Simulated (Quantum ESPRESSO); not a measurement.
# Monolayer GaS: surface electronic structure, part 2 of 3

Aim: the bands that angle-resolved photoemission would see on monolayer GaS, and the vacuum level.

Quantum ESPRESSO 7.5; DFT, PBE, plane waves, ultrasoft GBRV pseudopotentials, scalar-relativistic (the session's first sound run).

So far. Step 2 (The crystal that the slab is cut from: self-consistent …): At this level the gap is 1.58 eV on the k-mesh of the self-consistent run, which can miss the band edges.

### Step 8. Projected DOS and spectra

The input, projwfc.in:

```
&projwfc
  prefix = 'pes'
  outdir = './tmp'
  filpdos = 'pes'
  ngauss = 0
  degauss = 0.00882
  DeltaE = 0.05
  Emin = -29.87
  Emax = 12.13
/
```

Command:

```console
> OMP_NUM_THREADS=1 mpirun -n 8 projwfc.x -in projwfc.in > projwfc.out
```

It took 1 s on 8 MPI ranks of Arm Neoverse V2, shared host; 7.4 s of CPU time.

This step gave:

- gap from the DOS mesh: 2.569 eV
- share of occupied states in no projected shell: 0.0025 of the occupied states in the window

The DOS has structure finer than the step of the table below, so its rows give means over 1 eV, whole bins alone (the curve runs from -16.1 to 6.46 eV). Peaks (eV: height): total -13.9: 43.3, -2.2: 5.58, 5.9: 6.22; S 3p -3.3: 2.81, -2.2: 4.24, -1.7: 4.11, -1.1: 2.08; Ga 4p -3.3: 1.34, 2.9: 1.19, 5.1: 2.40, 5.9: 2.84; S 3s -14.2: 1.46, -11.5: 2.82, -5.8: 0.393; Ga 4s -6.5: 1.22, -5.8: 1.48, -3.3: 0.375, 3.9: 1.65.

DOS against E, zero at the valence-band maximum; means over each step; values in states/eV/cell:

| E (eV) | total | S 3p | Ga 4p | S 3s | Ga 4s | Ga 3d |
| --- | --- | --- | --- | --- | --- | --- |
| -15 | 0.0539 | 1.9e-4 | 7.7e-4 | 0.00544 | 1.7e-4 | 0.0473 |
| -14 | 19.9 | 0.0533 | 0.0822 | 0.410 | 0.0376 | 19.3 |
| -13 | 0.921 | 0.0183 | 0.0922 | 0.488 | 0.139 | 0.183 |
| -12 | 2.36 | 0.0412 | 0.354 | 1.51 | 0.158 | 0.304 |
| -11 | 0.787 | 0.00429 | 0.120 | 0.546 | 0.0141 | 0.102 |
| -10 | 0 | 0 | 0 | 0 | 0 | 0 |
| -9 | 0 | 0 | 0 | 0 | 0 | 0 |
| -8 | 0 | 0 | 0 | 0 | 0 | 0 |
| -7 | 0.473 | 0.190 | 0.0216 | 0.00906 | 0.247 | 0.00164 |
| -6 | 2.22 | 0.828 | 0.310 | 0.165 | 0.890 | 0.00836 |
| -5 | 0.646 | 0.342 | 0.0777 | 0.0412 | 0.177 | 0.00314 |
| -4 | 0.770 | 0.441 | 0.149 | 0.0537 | 0.117 | 0.00379 |
| -3 | 2.67 | 1.65 | 0.792 | 0.0746 | 0.131 | 0.0104 |
| -2 | 4.11 | 3.22 | 0.720 | 0.0677 | 0.0626 | 0.0199 |
| -1 | 2.15 | 1.41 | 0.581 | 0.0209 | 0.120 | 0.0102 |
| 0 | 0.962 | 0.612 | 0.245 | 0.00816 | 0.0827 | 0.00318 |
| 1 | 0 | 0 | 0 | 0 | 0 | 0 |
| 2 | 0.0264 | 0.00685 | 0.0127 | 0.00259 | 0.00192 | 8.9e-5 |
| 3 | 2.15 | 0.671 | 0.778 | 0.108 | 0.426 | 0.00521 |
| 4 | 1.81 | 0.555 | 0.352 | 0.0674 | 0.721 | 0.00148 |
| 5 | 2.53 | 0.396 | 1.34 | 0.129 | 0.131 | 0.00282 |

Simulated valence spectra by photon energy, shown to 13 eV, since a deeper line would dwarf them at some energies; the 100 % can be that line's tail at the edge; this run's widths, added to any smearing of the DOS itself: Gaussian 0.3 eV, Lorentzian 0.05 eV plus 0.03 an eV of depth. Table of intensity by binding energy, zero at the valence-band maximum; values in % of the maximum within 13 eV:

| binding energy (eV) | 21.2 eV | 100 eV | 150 eV | 1486.7 eV | 9251.7 eV |
| --- | --- | --- | --- | --- | --- |
| -1 | 0.578 | 0.616 | 0.561 | 0.624 | 0.402 |
| 0 | 29.2 | 12.1 | 9.21 | 13.4 | 13.3 |
| 1 | 49.5 | 20.0 | 15.3 | 22.6 | 20.5 |
| 2 | 98.6 | 40.8 | 30.7 | 38.3 | 23.8 |
| 3 | 45.4 | 18.7 | 14.4 | 21.9 | 19.7 |
| 4 | 13.4 | 6.81 | 5.38 | 9.22 | 12.3 |
| 5 | 11.0 | 6.49 | 5.21 | 10.2 | 17.9 |
| 6 | 22.3 | 13.8 | 11.0 | 29.9 | 65.8 |
| 7 | 3.73 | 3.81 | 3.36 | 6.15 | 11.6 |
| 8 | 0.517 | 2.76 | 2.71 | 2.96 | 2.21 |
| 9 | 0.252 | 3.83 | 3.80 | 3.94 | 2.26 |
| 10 | 0.157 | 6.31 | 6.25 | 6.82 | 4.28 |
| 11 | - | 18.2 | 17.4 | 26.4 | 27.7 |
| 12 | - | 47.7 | 45.2 | 72.4 | 81.8 |

Maxima picked by a test of local sharpness, so broad peaks and shoulders can be missing; peaks within 0.45 eV of a curve's cut are left out. Valence peaks, by row:

| photon energy (eV) | binding energy (eV) | height (% of the maximum within 13 eV) | main shell | its share (%) |
| --- | --- | --- | --- | --- |
| 21.2 | 5.767 | 29.17 | S 3p | 87.61 |
| 21.2 | 3.267 | 58.29 | S 3p | 86.84 |
| 21.2 | 1.867 | 100 | S 3p | 94.19 |
| 21.2 | 1.167 | 54.35 | S 3p | 88.62 |
| 21.2 | 0.117 | 33.23 | S 3p | 89.74 |
| 100 | 13.97 | 972.1 | Ga 3d | 99.57 |
| 100 | 11.72 | 48.5 | Ga 3d | 66.52 |
| 100 | 5.767 | 16.64 | S 3p | 62.54 |
| 100 | 3.267 | 24.24 | S 3p | 85.01 |
| 100 | 1.867 | 41.46 | S 3p | 92.48 |
| 100 | 0.117 | 13.66 | S 3p | 88.86 |
| 150 | 13.97 | 985.4 | Ga 3d | 99.67 |
| 150 | 5.767 | 13.13 | S 3p | 58.34 |
| 150 | 3.267 | 18.54 | S 3p | 81.8 |
| 150 | 1.867 | 31.22 | S 3p | 90.39 |
| 150 | 0.117 | 10.41 | S 3p | 85.8 |
| 1487 | 13.97 | 835.4 | Ga 3d | 98.48 |
| 1487 | 11.67 | 81.06 | S 3s | 60.81 |
| 1487 | 5.817 | 34.91 | Ga 4s | 47.37 |
| 1487 | 4.467 | 8.355 | Ga 4s | 31.03 |
| 1487 | 3.267 | 30.19 | S 3p | 50.75 |
| 1487 | 1.917 | 38.4 | S 3p | 73.88 |
| 1487 | 1.117 | 24.31 | S 3p | 59.22 |
| 1487 | 0.117 | 15.46 | S 3p | 58.38 |
| 9252 | 13.97 | 137.5 | Ga 3d | 83.55 |
| 9252 | 11.62 | 100 | S 3s | 87.05 |
| 9252 | 6.417 | 54.24 | Ga 4s | 87.69 |
| 9252 | 5.817 | 74.82 | Ga 4s | 77.33 |
| 9252 | 4.467 | 13.61 | Ga 4s | 66.64 |
| 9252 | 3.317 | 31.74 | Ga 4s | 43.95 |
| 9252 | 2.117 | 24.25 | S 3p | 37.49 |
| 9252 | 1.117 | 21.63 | Ga 4s | 45.97 |
| 9252 | 0.117 | 15.68 | Ga 4s | 57.38 |

Shapes are the site's partial DOS without matrix elements, which overweights lines from ligand s bands. Intensity against emission energy less the core level's binding energy, zero at the valence-band maximum; read off at these points; 7 of 10 lines; values in % of the unpolarised maximum:

| emission energy less the core level's binding energy (eV) | S K-beta | S K-beta, E along x | S K-beta, E along y | S K-beta, E along z | S L2,3 | Ga K-beta valence | Ga K-beta valence, E along x |
| --- | --- | --- | --- | --- | --- | --- | --- |
| -16.00 | 0.332 | 0.328 | 0.328 | 0.339 | 1.36 | 4.75 | 5.04 |
| -15.50 | 0.423 | 0.409 | 0.409 | 0.451 | 2.21 | 6.22 | 6.66 |
| -15.00 | 0.619 | 0.570 | 0.570 | 0.718 | 4.83 | 8.42 | 9.10 |
| -14.50 | 1.10 | 0.976 | 0.976 | 1.35 | 19.0 | 11.3 | 12.2 |
| -14.00 | 1.60 | 1.58 | 1.58 | 1.65 | 23.4 | 14.2 | 15.2 |
| -13.50 | 1.34 | 1.39 | 1.39 | 1.25 | 15.1 | 17.5 | 18.4 |
| -13.00 | 1.28 | 1.35 | 1.35 | 1.15 | 32.3 | 22.3 | 23.7 |
| -12.50 | 1.50 | 1.67 | 1.67 | 1.16 | 51.9 | 28.0 | 30.8 |
| -12.00 | 1.59 | 1.81 | 1.81 | 1.14 | 77.0 | 31.9 | 37.0 |
| -11.50 | 1.35 | 1.51 | 1.51 | 1.02 | 95.0 | 30.7 | 36.8 |
| -11.00 | 1.01 | 1.11 | 1.11 | 0.817 | 27.6 | 24.3 | 29.2 |
| -10.50 | 0.930 | 1.02 | 1.02 | 0.750 | 7.28 | 17.6 | 20.5 |
| -10.00 | 0.998 | 1.10 | 1.10 | 0.788 | 3.49 | 13.3 | 14.7 |
| -9.50 | 1.16 | 1.29 | 1.29 | 0.881 | 2.11 | 11.1 | 11.5 |
| -9.00 | 1.41 | 1.61 | 1.61 | 1.02 | 1.45 | 10.3 | 9.96 |
| -8.50 | 1.84 | 2.14 | 2.14 | 1.23 | 1.09 | 10.6 | 9.52 |
| -8.00 | 2.60 | 3.12 | 3.12 | 1.55 | 0.893 | 12.1 | 10.0 |
| -7.50 | 4.26 | 5.34 | 5.34 | 2.10 | 0.836 | 14.9 | 11.5 |
| -7.00 | 9.14 | 12.1 | 12.1 | 3.28 | 1.18 | 20.0 | 14.3 |
| -6.50 | 18.3 | 24.2 | 24.2 | 6.45 | 4.08 | 27.6 | 17.9 |
| -6.00 | 24.8 | 30.6 | 30.6 | 13.1 | 11.4 | 35.6 | 21.6 |
| -5.74 | 26.9 | 33.3 | 33.3 | 13.9 | 12.0 | 38.2 | 23.5 |
| -5.50 | 24.9 | 31.7 | 31.7 | 11.4 | 6.44 | 39.3 | 25.4 |
| -5.00 | 18.6 | 23.7 | 23.7 | 8.57 | 3.41 | 40.6 | 30.8 |
| -4.50 | 18.1 | 21.5 | 21.5 | 11.3 | 3.44 | 46.3 | 41.0 |
| -4.00 | 25.7 | 28.1 | 28.1 | 21.0 | 3.22 | 60.2 | 58.1 |
| -3.50 | 46.4 | 45.0 | 45.0 | 49.3 | 6.10 | 79.4 | 78.9 |
| -3.00 | 58.4 | 55.6 | 55.6 | 64.3 | 4.25 | 93.5 | 94.7 |
| -2.50 | 74.4 | 67.9 | 67.9 | 87.6 | 3.07 | 99.3 | 103 |
| -2.00 | 99.4 | 84.4 | 84.4 | 130 | 4.49 | 99.1 | 101 |
| -1.50 | 82.1 | 74.7 | 74.7 | 96.8 | 2.71 | 93.5 | 85.1 |
| -1.00 | 57.7 | 57.4 | 57.4 | 58.3 | 1.76 | 83.6 | 62.7 |
| -0.50 | 38.3 | 27.9 | 27.9 | 59.1 | 1.21 | 68.5 | 42.3 |
| 0.00 | 28.4 | 12.5 | 12.5 | 60.1 | 0.703 | 50.9 | 27.8 |
| 0.50 | 11.1 | 6.05 | 6.05 | 21.2 | 0.142 | 34.2 | 18.8 |
| 1.00 | 5.31 | 3.65 | 3.65 | 8.62 | 0.111 | 22.6 | 13.4 |

Sums over each group's atoms; left-over states aren't shared out by site. Site centres, by row:

| group | element | shell | occupied states | centre of occupied part (eV) | centre up to the window's top (eV) |
| --- | --- | --- | --- | --- | --- |
| layer 1 | S | 3s | 1.697 | -11.23 | -9.599 |
| layer 1 | S | 3p | 4.4 | -2.743 | -1.318 |
| layer 2 | Ga | 4p | 1.773 | -4.345 | 0.7129 |
| layer 2 | Ga | 3d | 9.988 | -13.88 | -13.87 |
| layer 2 | Ga | 4s | 1.089 | -6.157 | -2.142 |
| layer 3 | Ga | 4p | 1.773 | -4.345 | 0.7129 |
| layer 3 | Ga | 3d | 9.988 | -13.88 | -13.87 |
| layer 3 | Ga | 4s | 1.089 | -6.157 | -2.142 |
| other layers | S | 3s | 1.697 | -11.23 | -9.599 |
| other layers | S | 3p | 4.4 | -2.743 | -1.318 |

Window up to 6.5 eV. Shell moments, by row:

| element | shell | occupied states an atom | centre of occupied part (eV) | rms width of occupied part (eV) | centre up to the window's top (eV) | rms width up to the window's top (eV) |
| --- | --- | --- | --- | --- | --- | --- |
| S | 3s | 1.697 | -11.23 | 2.916 | -9.599 | 5.54 |
| S | 3p | 4.4 | -2.743 | 2.049 | -1.318 | 3.422 |
| Ga | 4p | 1.773 | -4.345 | 4.031 | 0.7129 | 5.421 |
| Ga | 3d | 9.988 | -13.88 | 0.7188 | -13.87 | 0.8475 |
| Ga | 4s | 1.089 | -6.157 | 3.311 | -2.142 | 5.603 |

Table of broadened DOS, unweighted empty DOS by E, zero at the valence-band maximum; read off at these points:

| E (eV) | broadened DOS, unweighted empty DOS (states/eV/cell) |
| --- | --- |
| -0.94 | 0 |
| -0.64 | 0 |
| -0.34 | 0 |
| -0.04 | 0 |
| 0.06 | 0 |
| 0.36 | 0 |
| 0.66 | 0 |
| 0.96 | 0 |
| 1.36 | 0 |
| 1.66 | 6.0e-5 |
| 1.96 | 0.00576 |
| 2.26 | 0.126 |
| 2.66 | 1.25 |
| 2.96 | 2.40 |
| 3.26 | 2.62 |
| 3.56 | 2.73 |
| 3.66 | 2.81 |
| 3.96 | 2.18 |
| 4.26 | 0.779 |
| 4.56 | 0.834 |
| 4.86 | 2.49 |
| 5.26 | 3.36 |
| 5.56 | 4.07 |
| 5.86 | 4.79 |

Recipe: projected DOS times atomic cross section and asymmetry factor (unpolarised light, 54.7° from the beam), occupied states only, a Lorentzian width of 0.05 eV growing by 0.03 eV per eV of binding energy, and a resolution of 0.3 eV. Each atom is damped by exp[−depth/(λ cos θ)], θ = 60° from the normal, λ from the universal curve. Curves are cut 10 eV under the photon energy, above any shell that the free atom's threshold puts out of reach, or at the lower edge of the window: 10.5 eV at 21.2 eV, 16.2 eV at 100 eV, 16.2 eV at 150 eV, 16.2 eV at 1486.7 eV and 16.2 eV at 9251.7 eV. Matrix elements of the solid and inelastic losses aren't modelled, nor non-dipole terms, which matter above 3 keV.

How the area divides among the shells (%):

| shell | 21.2 eV | 100 eV | 150 eV | 1486.7 eV | 9251.7 eV |
| --- | --- | --- | --- | --- | --- |
| S 3s | 0.0 | 2.8 | 2.1 | 9.1 | 37.1 |
| S 3p | 90.7 | 7.9 | 5.9 | 6.2 | 4.8 |
| Ga 4p | 9.2 | 0.2 | 0.2 | 2.0 | 4.8 |
| Ga 3d | 0.0 | 88.7 | 91.4 | 79.3 | 25.7 |
| Ga 4s | 0.1 | 0.5 | 0.4 | 3.4 | 27.6 |

Cross sections used, in Mb an electron:

| shell | 21.2 eV | 100 eV | 150 eV | 1486.7 eV | 9251.7 eV |
| --- | --- | --- | --- | --- | --- |
| S 3s | - | 0.12 | 0.067 | 9.8e-4 | 1.0e-5 |
| S 3p | 1.1 | 0.13 | 0.071 | 2.5e-4 | 5.0e-7 |
| Ga 4p | 0.35 | 0.0097 | 0.0076 | 2.1e-4 | 1.3e-6 |
| Ga 3d | - | 0.81 | 0.57 | 0.0015 | 1.2e-6 |
| Ga 4s | 0.0091 | 0.038 | 0.022 | 5.8e-4 | 1.2e-5 |

### Step 9. Bands by layer

The bands are solved at chosen points on the fixed potential, and their plane-wave coefficients give each state's share by layer.

The input, bands.in:

```
&control
  calculation = 'bands'
  prefix = 'pes'
  outdir = './tmp'
  pseudo_dir = './pp'
  verbosity = 'high'
/
&system
  ibrav = 0
  nat = 4
  ntyp = 2
  ecutwfc = 40.0
  ecutrho = 200.0
  occupations = 'smearing'
  nbnd = 33
  smearing = 'fd'
  degauss = 0.00147
/
&electrons
  conv_thr = 4e-09
  mixing_beta = 0.3
  electron_maxstep = 120
  mixing_mode = 'local-TF'
  diago_full_acc = .true.
/
ATOMIC_SPECIES
S 32.0600 s_pbe_v1.4.uspp.F.UPF
Ga 69.7230 ga_pbe_v1.4.uspp.F.UPF
CELL_PARAMETERS angstrom
 3.584067410 0.000000000 0.000000000
 -1.792033710 3.103893430 0.000000000
 0.000000000 0.000000000 19.650000000
ATOMIC_POSITIONS crystal
S 0.666666670 0.333333330 0.618352470
Ga 0.333333330 0.666666670 0.562423540
Ga 0.333333330 0.666666670 0.437576460
S 0.666666670 0.333333330 0.381647530
K_POINTS crystal
48
 0.33333333 0.33333333 0.00000000 1
 0.31666667 0.31666667 0.00000000 1
 0.30000000 0.30000000 0.00000000 1
 0.28333333 0.28333333 0.00000000 1
 0.26666667 0.26666667 0.00000000 1
 0.25000000 0.25000000 0.00000000 1
 ! [... 40 more points ...]
 0.36666667 0.26666667 0.00000000 1
 0.35000000 0.30000000 0.00000000 1
```

Command:

```console
> OMP_NUM_THREADS=1 mpirun -n 8 pw.x -nk 8 -in bands.in > bands.out
```

Elapsed: 23 s, on 8 MPI ranks; 3.1 min of CPU time.

A(k,E), total over k along the path and E. Zero: valence-band maximum.

Values in eV⁻¹, 12 rows by 16 columns, each cell a mean:
```
1.0 0.9 0.9 1.1 1.2 1.5 1.9 1.8 1.3 1.3 1.8 1.7 1.4 2.2 1.4 1.0
0.9 1.0 1.2 1.7 1.7 1.1 0.9 1.0 1.1 0.6 0.2 0.3 0.6 0.3 0.5 0.9
0.9 1.0 0.9 0.3 0.3 0.9 0.8 0.9 0.8 1.4 1.6 1.3 1.1 1.6 1.4 0.9
0.2 0.1 0.1 0.0 0.1 0.1 0.4 0.2 0.1 0.1 0.2 0.7 0.8 0.3 0.1 0.2
0.0 0.0 0.0 0.1 0.1 0.1 0.1 0.1 0.1 0.1 0.1 0.1 0.1 0.0 0.0 0.0
0.0 0.1 0.3 0.8 0.9 1.0 1.0 1.0 0.9 0.9 0.4 0.1 0.1 0.1 0.1 0.0
0.7 1.0 0.8 0.3 1.0 2.5 3.6 3.2 1.8 0.9 0.8 1.0 0.9 0.9 0.8 0.6
1.9 1.1 1.1 2.3 2.2 1.3 0.2 0.6 1.7 1.8 2.5 2.7 2.8 2.0 1.4 2.0
0.4 1.5 2.4 1.4 1.0 0.6 0.5 0.6 0.7 1.2 0.5 0.8 1.1 1.8 1.5 0.4
1.7 1.3 0.3 0.7 0.8 0.5 0.5 0.5 0.7 1.0 0.8 0.4 0.1 0.2 1.1 1.7
0.2 0.2 0.8 0.5 0.1 0.1 0.1 0.1 0.1 0.2 0.8 0.2 0.1 0.1 0.1 0.2
1.0 1.0 1.0 0.9 0.9 0.9 0.9 0.9 0.9 0.9 0.9 1.0 0.9 0.9 0.9 0.9
```
Columns: k along the path (Å⁻¹) from 0 to 2.77; rows upwards: E (eV) from -6.22 to 5.58.

A(k,E), top over k along the path and E. Zero: valence-band maximum.

Ten even steps from '0' (0.01 eV⁻¹) to '9' (2.52 eV⁻¹), each cell a mean:
```
000000111013432222342000033000
111111112210001100002333420111
000001112220002200000000000000
112222222102220133100000001211
001100000120002101222100122100
110000000002220000012233310011
000000000000000000000000000000
000000000000000000000000000000
000000000000000000000000000000
000000000000000000000000000000
000001112222222222100000000000
000110000137973100011100000000
111000004565246554200111111111
322211242420002412455555322223
221015534200000142233333442222
001342121000000012000001123100
013322212222222221221111112310
332000020000000002100000000233
100001200000000000110000000001
000021000000000000011000000000
222210000000000000001200001112
000111100111111100111022221100
```
Columns: k along the path (Å⁻¹) from 0 to 2.77; rows upwards: E (eV) from -6.22 to 5.58.

A(k,E), middle over k along the path and E. Zero: valence-band maximum.

Ten even steps from '0' (0.01 eV⁻¹) to '9' (1.03 eV⁻¹), each cell a mean:
```
221001231149996334674211298322
777776423441003200014666643677
111122235310001310000011000011
444478863101110165200000002444
126741000110001103543210257521
762000000001110000045677742467
000000000000000000000000000000
000000000000000000000000000000
000000000000000000000000000000
000000000000000000000000000000
000003443333333334420000000000
001442000001211000035300000000
676100001111011111000366666666
421110110100000100112223222234
331012311000000011112112222333
003432110000000001000013222100
001333201222222210234432233100
222000010000000001000000000222
100000100000000000100000000001
000000000000000000000000000000
011100233110001123200100000000
000245445678787754453101110000
```
Columns: k along the path (Å⁻¹) from 0 to 2.77; rows upwards: E (eV) from -6.22 to 5.58.

Peaks of A(k,E) at the labelled points: for each region the eleven nearest the zero at most, each over 6 % of that point's highest, and the highest may be left out; weight and spread sum the levels within three half widths or 0.3 eV, so near peaks share levels. Peaks of the spectral function, the first 40 of 74 rows:

| point | weight on | E (eV) | A (1/eV) | weight near the peak | rms spread of levels (eV) |
| --- | --- | --- | --- | --- | --- |
| K | total | -5.66 | 3.189 | 1 | 0 |
| K | total | -4.1 | 3.397 | 1 | 0 |
| K | total | -3.7 | 3.405 | 1 | 0 |
| K | total | -2.16 | 3.319 | 1 | 0 |
| K | total | -1.54 | 3.873 | 2 | 0.106 |
| K | total | -1.34 | 3.839 | 2 | 0.106 |
| K | total | 2.74 | 3.196 | 1 | 0 |
| K | total | 3.9 | 3.234 | 1 | 0 |
| K | total | 5 | 3.273 | 1 | 0 |
| K | top | -5.66 | 1.454 | 0.456 | 0 |
| K | top | -4.1 | 1.453 | 0.426 | 0 |
| K | top | -3.7 | 1.569 | 0.464 | 0 |
| K | top | -2.16 | 1.302 | 0.393 | 0 |
| K | top | -1.54 | 1.599 | 0.672 | 0.1 |
| K | top | -1.36 | 1.006 | 0.672 | 0.1 |
| K | top | 2.74 | 0.71 | 0.221 | 0 |
| K | top | 3.9 | 1.121 | 0.349 | 0 |
| K | top | 5 | 0.687 | 0.206 | 0 |
| K | middle | -5.66 | 0.281 | 0.087 | 0 |
| K | middle | -4.1 | 0.49 | 0.148 | 0 |
| K | middle | -3.7 | 0.267 | 0.072 | 0 |
| K | middle | -2.16 | 0.715 | 0.214 | 0 |
| K | middle | -1.34 | 1.838 | 0.657 | 0.076 |
| K | middle | 2.74 | 1.776 | 0.559 | 0 |
| K | middle | 3.9 | 0.991 | 0.303 | 0 |
| K | middle | 5 | 1.898 | 0.589 | 0 |
| Γ | total | -6 | 3.182 | 1 | 0 |
| Γ | total | -3.3 | 3.207 | 1 | 0 |
| Γ | total | -0.72 | 10.5 | 4 | 0.047 |
| Γ | total | -0.12 | 3.517 | 1 | 0 |
| Γ | total | 2.66 | 3.24 | 1 | 0 |
| Γ | total | 3.74 | 3.236 | 1 | 0 |
| Γ | total | 5.46 | 6.817 | 2 | 0 |
| Γ | top | -6 | 0.678 | 0.212 | 0 |
| Γ | top | -3.3 | 1.328 | 0.414 | 0 |
| Γ | top | -0.72 | 5.05 | 1.928 | 0.047 |
| Γ | top | -0.12 | 1.347 | 0.372 | 0 |
| Γ | top | 2.66 | 1.401 | 0.433 | 0 |
| Γ | top | 3.74 | 1.44 | 0.447 | 0 |
| Γ | top | 5.46 | 2.196 | 0.643 | 0 |

States with weight above 0.08 nearest the zero at K of the zone, within the window kept, -6.5 to 5.7 eV (levels that the program groups as degenerate share a row):

| E (eV) | weight, total | weight, top | weight, middle |
| --- | --- | --- | --- |
| -5.65 | 1.00 | 0.46 | 0.09 |
| -4.09 | 1.00 | 0.43 | 0.15 |
| -3.70 | 1.00 | 0.46 | 0.07 |
| -2.16 | 1.00 | 0.39 | 0.21 |
| -1.54 | 1.00 | 0.45 | 0.10 |
| -1.33 | 1.00 | 0.22 | 0.56 |
| 2.75 | 1.00 | 0.22 | 0.56 |
| 3.90 | 1.00 | 0.35 | 0.30 |
| 5.00 | 1.00 | 0.21 | 0.59 |

States with weight above 0.08 nearest the zero at Γ of the zone, within the window kept, -6.5 to 5.7 eV (levels that the program groups as degenerate share a row):

| E (eV) | weight, total | weight, top | weight, middle |
| --- | --- | --- | --- |
| -6.00 | 1.00 | 0.21 | 0.57 |
| -3.30 | 1.00 | 0.41 | 0.17 |
| -0.77 | 2.00 | 0.95 | 0.09 |
| -0.67 | 2.00 | 0.97 | 0.06 |
| -0.11 | 1.00 | 0.37 | 0.26 |
| 2.66 | 1.00 | 0.43 | 0.13 |
| 3.73 | 1.00 | 0.45 | 0.11 |
| 5.46 | 2.00 | 0.64 | 0.71 |

States with weight above 0.08 nearest the zero at M of the zone, within the window kept, -6.5 to 5.7 eV (levels that the program groups as degenerate share a row):

| E (eV) | weight, total | weight, top | weight, middle |
| --- | --- | --- | --- |
| -5.91 | 1.00 | 0.46 | 0.09 |
| -3.02 | 1.00 | 0.32 | 0.36 |
| -2.07 | 1.00 | 0.46 | 0.09 |
| -1.85 | 1.00 | 0.47 | 0.05 |
| -1.82 | 1.00 | 0.44 | 0.12 |
| -1.18 | 1.00 | 0.28 | 0.44 |
| 2.57 | 1.00 | 0.31 | 0.38 |
| 2.81 | 1.00 | 0.41 | 0.18 |
| 4.65 | 1.00 | 0.38 | 0.24 |
| 4.87 | 1.00 | 0.36 | 0.27 |

[end of part 2 of 3]

[Logs are printed without paths, hosts, clocks, repeated set-up lines and the standing remarks that a program may print on its own settings, such as how far it seeks lower states.]

[Hosts, paths, dates, database ids (printed as entryN), source tags and the programs' standing remarks are cut or masked in the printed files.]

[Maps of the electrostatic potential energy from the unnamed code leave out the sawtooth potential of an applied field or a dipole correction, so their vacuum need not be flat; work functions include it.]
